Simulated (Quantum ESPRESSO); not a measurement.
# Gd2SO2: parallel and opposed starts, part 2 of 3

Wanted: the moments of Gd2SO2 and the energy of each order that was tried.

Quantum ESPRESSO 7.5; PBE with U = 4.8 eV on Gd f (atomic projectors); plane waves with SSSP 1.3 efficiency PBE potentials, no spin-orbit coupling.

So far, absolute magnetization (μB): step 2 (run 1 (ferro ++)) 14.2.

**3. Run 2 (antiferro +−)**

Input file pw.in:

```
&CONTROL
  calculation = 'scf'
  prefix = 'pwscf'
  outdir = './tmp'
  pseudo_dir = './pseudo'
  disk_io = 'nowf'
/
&SYSTEM
  ibrav = 0
  celldm(1) = 8
  nat = 5
  ntyp = 4
  ecutwfc = 55
  ecutrho = 440
  nbnd = 37
  occupations = 'smearing'
  smearing = 'fd'
  degauss = 0.00367493
  nspin = 2
  starting_magnetization(1) = 0.3889
  starting_magnetization(2) = -0.3889
  starting_magnetization(3) = 0
  starting_magnetization(4) = 0
/
&ELECTRONS
  conv_thr = 1d-08
  electron_maxstep = 150
  mixing_beta = 0.3
/
ATOMIC_SPECIES
Gd1   157.2500 Gd.paw.z_18.atompaw.wentzcovitch.v1.2.upf
Gd2   157.2500 Gd.paw.z_18.atompaw.wentzcovitch.v1.2.upf
S      32.0600 s_pbe_v1.4.uspp.F.UPF
O      15.9990 O.pbe-n-kjpaw_psl.0.1.UPF
CELL_PARAMETERS alat
   0.9096669132417    0.0000000000000    0.0000000000000
  -0.4548334566209    0.7877946558557    0.0000000000000
   0.0000000000000    0.0000000000000    1.5741418618133
ATOMIC_POSITIONS crystal
Gd1     0.6666666667    0.3333333333    0.2680000000
Gd2     0.3333333333    0.6666666667    0.7320000000
S       0.0000000000    0.0000000000    0.0000000000
O       0.3333333333    0.6666666667    0.3720000000
O       0.6666666667    0.3333333333    0.6280000000
K_POINTS automatic
6 6 6 0 0 0
HUBBARD {atomic}
U Gd1-4f 4.8000
U Gd2-4f 4.8000
```

Launch:

```bash
$ OMP_NUM_THREADS=1 mpirun -n 4 pw.x -nk 4 -in pw.in > pw.out
```

What it wrote:

```text
[banner, memory and clock lines left out]
Program PWSCF v.7.5 starts

     file Gd.paw.z_18.atompaw.wentzcovitch.v1.2.upf: wavefunction(s)  6S 0P 5D 0D 4F 0F renormalized
     file Gd.paw.z_18.atompaw.wentzcovitch.v1.2.upf: wavefunction(s)  6S 0P 5D 0D 4F 0F renormalized
     file O.pbe-n-kjpaw_psl.0.1.UPF: wavefunction(s)  2P renormalized
     Message from routine setup:
     using ibrav=0 with symmetry is DISCOURAGED, use correct ibrav instead

     bravais-lattice index     =            0
     lattice parameter (alat)  =       8.0000  a.u.
     unit-cell volume          =     577.5762 (a.u.)^3
     number of atoms/cell      =            5
     number of atomic types    =            4
     number of electrons       =        54.00
     number of Kohn-Sham states=           37
     kinetic-energy cutoff     =      55.0000  Ry
     charge density cutoff     =     440.0000  Ry
     scf convergence threshold =      1.0E-08
     mixing beta               =       0.3000
     number of iterations used =            8  plain     mixing
     Exchange-correlation= SLA  PW   PBX  PBC
                           (   1   4   3   4   0   0   0)
     Hubbard projectors: atomic
     Hubbard parameters of DFT+U (Dudarev formulation) in eV:
     U(Gd1-4f) =  4.8000
     U(Gd2-4f) =  4.8000

     Internal variables: lda_plus_u =T, lda_plus_u_kind = 0

     Internal variables: orbital_resolved =F, hub_pot_fix =F, apply_U = F

     celldm(1)=   8.000000  celldm(2)=   0.000000  celldm(3)=   0.000000
     celldm(4)=   0.000000  celldm(5)=   0.000000  celldm(6)=   0.000000

     crystal axes: (cart. coord. in units of alat)
               a(1) = (   0.909667   0.000000   0.000000 )
               a(2) = (  -0.454833   0.787795   0.000000 )
               a(3) = (   0.000000   0.000000   1.574142 )

     reciprocal axes: (cart. coord. in units 2 pi/alat)
               b(1) = (  1.099303  0.634683 -0.000000 )
               b(2) = (  0.000000  1.269366  0.000000 )
               b(3) = (  0.000000 -0.000000  0.635267 )

     PseudoPot. # 1 for Gd read from file:
     Gd.paw.z_18.atompaw.wentzcovitch.v1.2.upf
     Pseudo is Projector augmented-wave + core cor, Zval = 18.0

     PseudoPot. # 2 for Gd read from file:
     Gd.paw.z_18.atompaw.wentzcovitch.v1.2.upf
     Pseudo is Projector augmented-wave + core cor, Zval = 18.0

     PseudoPot. # 3 for S  read from file:
     s_pbe_v1.4.uspp.F.UPF
     Pseudo is Ultrasoft + core correction, Zval =  6.0

     PseudoPot. # 4 for O  read from file:
     O.pbe-n-kjpaw_psl.0.1.UPF
     Pseudo is Projector augmented-wave + core cor, Zval =  6.0

     atomic species   valence    mass     pseudopotential
     Gd1              18.00   157.25000     Gd( 1.00)
     Gd2              18.00   157.25000     Gd( 1.00)
     S                 6.00    32.06000     S ( 1.00)
     O                 6.00    15.99900     O ( 1.00)

     Starting magnetic structure
     atomic species   magnetization
     Gd1             0.389
     Gd2            -0.389
     S               0.000
     O               0.000

      6 Sym. Ops. (no inversion) found

   Cartesian axes

     site n.     atom                  positions (alat units)
         1        Gd1    tau(   1) = (   0.4548335   0.2625982   0.4218700  )
         2        Gd2    tau(   2) = (  -0.0000000   0.5251964   1.1522718  )
         3        S      tau(   3) = (   0.0000000   0.0000000   0.0000000  )
         4        O      tau(   4) = (  -0.0000000   0.5251964   0.5855808  )
         5        O      tau(   5) = (   0.4548335   0.2625982   0.9885611  )

     number of k points=    34  Fermi-Dirac smearing, width (Ry)=  0.0037
                       cart. coord. in units 2pi/alat
        k(    1) = (   0.0000000   0.0000000   0.0000000), wk =   0.0046296
        k(    2) = (   0.0000000   0.0000000   0.1058778), wk =   0.0092593
        k(    3) = (   0.0000000   0.0000000   0.2117556), wk =   0.0092593
        k(    4) = (   0.0000000   0.0000000  -0.3176334), wk =   0.0046296
        k(    5) = (   0.0000000   0.2115611   0.0000000), wk =   0.0277778
        [... 29 further k-points ...]

     Dense  grid:    90091 G-vectors     FFT dimensions: (  50,  50,  90)

     Smooth grid:    31943 G-vectors     FFT dimensions: (  36,  36,  60)

     Generating pointlists ...
     new r_m :   0.2269 (alat units)  1.8154 (a.u.) for type    1
     new r_m :   0.2269 (alat units)  1.8154 (a.u.) for type    2
     new r_m :   0.2779 (alat units)  2.2230 (a.u.) for type    3
     new r_m :   0.2269 (alat units)  1.8154 (a.u.) for type    4

     Initial potential from superposition of free atoms

     starting charge      53.9896, renormalised to      54.0000

     STARTING HUBBARD OCCUPATIONS:

     =================== HUBBARD OCCUPATIONS ===================
     ------------------------ ATOM    1 ------------------------
     Tr[ns(  1)] (up, down, total) =   7.00000  0.00000  7.00000
     Atomic magnetic moment for atom   1 =   7.00000
     [... lines left out ...]
     ------------------------ ATOM    2 ------------------------
     Tr[ns(  2)] (up, down, total) =   0.00000  7.00000  7.00000
     Atomic magnetic moment for atom   2 =  -7.00000
     [... lines left out ...]
     Number of occupied Hubbard levels =   14.0000

     Atomic wfc used for Hubbard projectors are NOT orthogonalized

     Starting wfcs are   76 randomized atomic wfcs
     Checking if some PAW data can be deallocated...

     Self-consistent Calculation

     iteration #  1     ecut=    55.00 Ry     beta= 0.30
     Davidson diagonalization with overlap
     ethr =  1.00E-02,  avg # of iterations =  2.0

     =================== HUBBARD OCCUPATIONS ===================
     ------------------------ ATOM    1 ------------------------
     Tr[ns(  1)] (up, down, total) =   7.00017  0.04722  7.04739
     Atomic magnetic moment for atom   1 =   6.95295
     [... lines left out ...]
     ------------------------ ATOM    2 ------------------------
     Tr[ns(  2)] (up, down, total) =   0.04577  6.99963  7.04540
     Atomic magnetic moment for atom   2 =  -6.95386
     [... lines left out ...]
     Number of occupied Hubbard levels =   14.0928

     total energy              =   -1475.70133309 Ry
     estimated scf accuracy    <       1.83006082 Ry

     total magnetization       =     0.00 Bohr mag/cell
     absolute magnetization    =    14.41 Bohr mag/cell

     iteration #  2     ecut=    55.00 Ry     beta= 0.30
     Davidson diagonalization with overlap
     ethr =  3.39E-03,  avg # of iterations =  2.0

     total energy              =   -1476.10455423 Ry
     estimated scf accuracy    <       0.29769784 Ry

     total magnetization       =    -0.00 Bohr mag/cell
     absolute magnetization    =    14.53 Bohr mag/cell

     [... further iterations left out ...]

     iteration # 13     ecut=    55.00 Ry     beta= 0.30
     Davidson diagonalization with overlap
     ethr =  1.54E-09,  avg # of iterations =  2.0

     total energy              =   -1476.24457794 Ry
     estimated scf accuracy    <       0.00000011 Ry

     total magnetization       =    -0.00 Bohr mag/cell
     absolute magnetization    =    14.21 Bohr mag/cell

     iteration # 14     ecut=    55.00 Ry     beta= 0.30
     Davidson diagonalization with overlap
     ethr =  2.09E-10,  avg # of iterations =  5.2

     Magnetic moment per site  (integrated on atomic sphere of radius R)
     atom   1 (R=0.227)  charge= 13.8905  magn=  6.8637
     atom   2 (R=0.227)  charge= 13.8905  magn= -6.8637
     atom   3 (R=0.278)  charge=  5.3695  magn=  0.0000
     atom   4 (R=0.227)  charge=  6.1752  magn= -0.0235
     atom   5 (R=0.227)  charge=  6.1752  magn=  0.0235

     End of self-consistent calculation

     =================== HUBBARD OCCUPATIONS ===================
     ------------------------ ATOM    1 ------------------------
     Tr[ns(  1)] (up, down, total) =   7.00108  0.07033  7.07141
     Atomic magnetic moment for atom   1 =   6.93076
     [... lines left out ...]
     ------------------------ ATOM    2 ------------------------
     Tr[ns(  2)] (up, down, total) =   0.07033  7.00108  7.07141
     Atomic magnetic moment for atom   2 =  -6.93075
     [... lines left out ...]
     Number of occupied Hubbard levels =   14.1428

     [... lines left out ...]
     the Fermi energy is    12.5572 ev

!    total energy              =   -1476.24457799 Ry
     estimated scf accuracy    <          6.2E-09 Ry
     smearing contrib. (-TS)   =      -0.00000000 Ry
     internal energy E=F+TS    =   -1476.24457799 Ry

     The total energy is F=E-TS. E is the sum of the following terms:
     one-electron contribution =    -217.13916431 Ry
     hartree contribution      =     147.87319381 Ry
     xc contribution           =     -70.91117286 Ry
     ewald contribution        =    -385.91896687 Ry
     Hubbard energy            =       0.02413270 Ry
     one-center paw contrib.   =    -950.17260046 Ry

     total magnetization       =    -0.00 Bohr mag/cell
     absolute magnetization    =    14.21 Bohr mag/cell

     convergence has been achieved in  14 iterations
```

The job ended after 1.8 min (4 MPI ranks of Intel Xeon Platinum 8375C at 2.90GHz (Ice Lake), shared host; peak memory 1.6 GiB; 7.2 min of CPU time).

Spin moment in the atom's sphere by atom:

| atom | spin moment in the atom's sphere (μB) |
| --- | --- |
| Gd1 | 6.86 |
| Gd2 | -6.86 |
| S3 | 0.00 |
| O4 | -0.02 |
| O5 | 0.02 |

This step gave:

| Item | Value |
| --- | --- |
| smearing term TS | 8.36e-15 eV |
| magnetization | 0 μB |
| absolute magnetization | 14.21 μB |
| final state | antiferromagnetic |

Spin density in the ac plane at fractional y = 0.333, with atoms of Gd and O within 0.2 Å of it.

Ten even steps from '0' (0 e/Å³) to '9' (10 e/Å³), each cell a mean:
```
00000000000000
00000000000000
00000000000000
00000000000000
00000000000000
00000000000000
00000000000000
00000000000000
00000000000000
00000000000000
00000000000000
00000000000000
00000000000000
00000000000000
00000000000000
00000000233100
00000002686300
00000002798300
00000001465200
00000000121000
00000000000000
00000000000000
00000000000000
00000000000000
```
Columns run along a (3.9 Å), rows up along c (6.7 Å). Atoms in or near the plane, at fractional coordinates: Gd at (0.67, 0.27), O at (0.67, 0.63).

Valence density in the ac plane at fractional y = 0.333, with atoms of Gd and O within 0.2 Å of it. It is the smooth field of the valence electrons, not physical close to the nuclei.

Ten steps, logarithmic in the rise over the least value, from '0' (0 e/Å³) to '9' (13 e/Å³), each cell a mean:
```
22222100000001
12221100000001
11221100000000
11211000000000
12221101111101
12222112333211
12222123555421
12221235787532
11111236888642
10000135787642
00000124666431
00000012344311
00000011222210
11111112333211
11111124565431
11111246788642
11111257999853
11111258999863
10001257899753
11001135777642
11111123454321
11211111222111
22222110000011
22222110000001
```
Columns run along a (3.9 Å), rows up along c (6.7 Å). Atoms in or near the plane, at fractional coordinates: Gd at (0.67, 0.27), O at (0.67, 0.63).

**4. Run 3 (no spin polarisation)**

Input file pw.in:

```
&CONTROL
  calculation = 'scf'
  prefix = 'pwscf'
  outdir = './tmp'
  pseudo_dir = './pseudo'
  disk_io = 'nowf'
/
&SYSTEM
  ibrav = 0
  celldm(1) = 8
  nat = 5
  ntyp = 3
  ecutwfc = 55
  ecutrho = 440
  nbnd = 37
  occupations = 'smearing'
  smearing = 'fd'
  degauss = 0.00367493
/
&ELECTRONS
  conv_thr = 1d-08
  electron_maxstep = 150
  mixing_beta = 0.3
/
ATOMIC_SPECIES
Gd    157.2500 Gd.paw.z_18.atompaw.wentzcovitch.v1.2.upf
S      32.0600 s_pbe_v1.4.uspp.F.UPF
O      15.9990 O.pbe-n-kjpaw_psl.0.1.UPF
CELL_PARAMETERS alat
   0.9096669132417    0.0000000000000    0.0000000000000
  -0.4548334566209    0.7877946558557    0.0000000000000
   0.0000000000000    0.0000000000000    1.5741418618133
ATOMIC_POSITIONS crystal
Gd      0.6666666667    0.3333333333    0.2680000000
Gd      0.3333333333    0.6666666667    0.7320000000
S       0.0000000000    0.0000000000    0.0000000000
O       0.3333333333    0.6666666667    0.3720000000
O       0.6666666667    0.3333333333    0.6280000000
K_POINTS automatic
6 6 6 0 0 0
HUBBARD {atomic}
U Gd-4f 4.8000
```

What it wrote:

```text
     [... lines left out ...]
Program PWSCF v.7.5 starts
     [... lines left out ...]
     number of atoms/cell      =            5
     [... lines left out ...]
     number of electrons       =        54.00
     number of Kohn-Sham states=           37
     kinetic-energy cutoff     =      55.0000  Ry
     charge density cutoff     =     440.0000  Ry
     scf convergence threshold =      1.0E-08
     [... lines left out ...]
     12 Sym. Ops., with inversion, found
     [... lines left out ...]
     number of k points=    34  Fermi-Dirac smearing, width (Ry)=  0.0037
     [... lines left out ...]
     iteration # 23     ecut=    55.00 Ry     beta= 0.30
     [... lines left out ...]
     Tr[ns(  1)] =   7.43388
     [... lines left out ...]
     Tr[ns(  2)] =   7.43388
     [... lines left out ...]
     the Fermi energy is    11.3156 ev
!    total energy              =   -1474.10688731 Ry
     estimated scf accuracy    <          7.5E-09 Ry
     smearing contrib. (-TS)   =      -0.03188507 Ry
     [... lines left out ...]
     convergence has been achieved in  23 iterations
```

It took 75 s on 4 MPI ranks; peak memory 1.3 GiB; 5 min of CPU time.

Numbers from this step:

```yaml
smearing_term_ts: 0.4338 eV
final_state: non-magnetic (no spin polarisation)
```

**5. Ranking**

An order is kept where moments of 0.15 μB or more survive with the typed signs; meshes match where a doubled cell samples the same k points as the first cell.

Orders:

| start | final state | typed order kept | energy over the lowest (meV a seeded atom) | largest site moment (μB) | net moment (μB a cell of the first run) | mesh matched | CPU time (s) |
| --- | --- | --- | --- | --- | --- | --- | --- |
| ferro ++ | ferromagnetic | yes | 2.59 | 6.862 | 14 | yes | 354.8 |
| antiferro +- | antiferromagnetic | yes | 0 | 6.864 | 0 | yes | 430.1 |
| no spin polarisation | non-magnetic | - | 14542 | 0 | 0 | yes | 298 |

**6. The lowest state again, with its states saved**

Input file pw.in:

```
&CONTROL
  calculation = 'scf'
  prefix = 'pwscf'
  outdir = './tmp'
  pseudo_dir = './pseudo'
  disk_io = 'low'
/
&SYSTEM
  ibrav = 0
  celldm(1) = 8
  nat = 5
  ntyp = 4
  ecutwfc = 55
  ecutrho = 440
  nbnd = 41
  occupations = 'smearing'
  smearing = 'fd'
  degauss = 0.00367493
  nspin = 2
  starting_magnetization(1) = 0.3889
  starting_magnetization(2) = -0.3889
  starting_magnetization(3) = 0
  starting_magnetization(4) = 0
/
&ELECTRONS
  conv_thr = 1d-08
  electron_maxstep = 150
  mixing_beta = 0.3
/
ATOMIC_SPECIES
Gd1   157.2500 Gd.paw.z_18.atompaw.wentzcovitch.v1.2.upf
Gd2   157.2500 Gd.paw.z_18.atompaw.wentzcovitch.v1.2.upf
S      32.0600 s_pbe_v1.4.uspp.F.UPF
O      15.9990 O.pbe-n-kjpaw_psl.0.1.UPF
CELL_PARAMETERS alat
   0.9096669132417    0.0000000000000    0.0000000000000
  -0.4548334566209    0.7877946558557    0.0000000000000
   0.0000000000000    0.0000000000000    1.5741418618133
ATOMIC_POSITIONS crystal
Gd1     0.6666666667    0.3333333333    0.2680000000
Gd2     0.3333333333    0.6666666667    0.7320000000
S       0.0000000000    0.0000000000    0.0000000000
O       0.3333333333    0.6666666667    0.3720000000
O       0.6666666667    0.3333333333    0.6280000000
K_POINTS automatic
6 6 6 0 0 0
HUBBARD {atomic}
U Gd1-4f 4.8000
U Gd2-4f 4.8000
```

What it wrote:

```text
     [... lines left out ...]
Program PWSCF v.7.5 starts
     [... lines left out ...]
     number of atoms/cell      =            5
     [... lines left out ...]
     number of electrons       =        54.00
     number of Kohn-Sham states=           41
     kinetic-energy cutoff     =      55.0000  Ry
     charge density cutoff     =     440.0000  Ry
     scf convergence threshold =      1.0E-08
     [... lines left out ...]
      6 Sym. Ops. (no inversion) found
     [... lines left out ...]
     number of k points=    34  Fermi-Dirac smearing, width (Ry)=  0.0037
     [... lines left out ...]
     iteration # 14     ecut=    55.00 Ry     beta= 0.30
     [... lines left out ...]
     Magnetic moment per site  (integrated on atomic sphere of radius R)
     atom   1 (R=0.227)  charge= 13.8906  magn=  6.8637
     atom   2 (R=0.227)  charge= 13.8906  magn= -6.8637
     atom   3 (R=0.278)  charge=  5.3694  magn=  0.0000
     atom   4 (R=0.227)  charge=  6.1751  magn= -0.0235
     atom   5 (R=0.227)  charge=  6.1751  magn=  0.0235
     [... lines left out ...]
     Tr[ns(  1)] (up, down, total) =   7.00108  0.07033  7.07141
     [... lines left out ...]
     Tr[ns(  2)] (up, down, total) =   0.07033  7.00108  7.07141
     [... lines left out ...]
     the Fermi energy is    12.5381 ev
!    total energy              =   -1476.24457799 Ry
     estimated scf accuracy    <          5.1E-10 Ry
     smearing contrib. (-TS)   =      -0.00000000 Ry
     [... lines left out ...]
     total magnetization       =    -0.00 Bohr mag/cell
     absolute magnetization    =    14.21 Bohr mag/cell
     convergence has been achieved in  14 iterations
```

Run time: 1.9 min. Hardware: 4 MPI ranks; peak memory 1.6 GiB.

This step gave:

- smearing term TS: 5.76e-15 eV
- magnetization: 0 μB
- absolute magnetization: 14.21 μB
- final state: antiferromagnetic
- largest moment: 6.864 μB

(Part 2 of 3 ends here.)

[Logs and program files are shortened in this print: banners, set-up blocks, solver, clock and traceback lines can be left out without a mark of their own.]

[Logs are printed without paths, hosts, clocks, repeated set-up lines and the standing remarks that a program may print on its own settings, such as how far it seeks lower states.]

[Hosts, paths, dates, database ids (printed as entryN), source tags and the programs' standing remarks are cut or masked in the printed files.]

[Where a cell is said to come from a database of computed structures, the database is the Materials Project.]
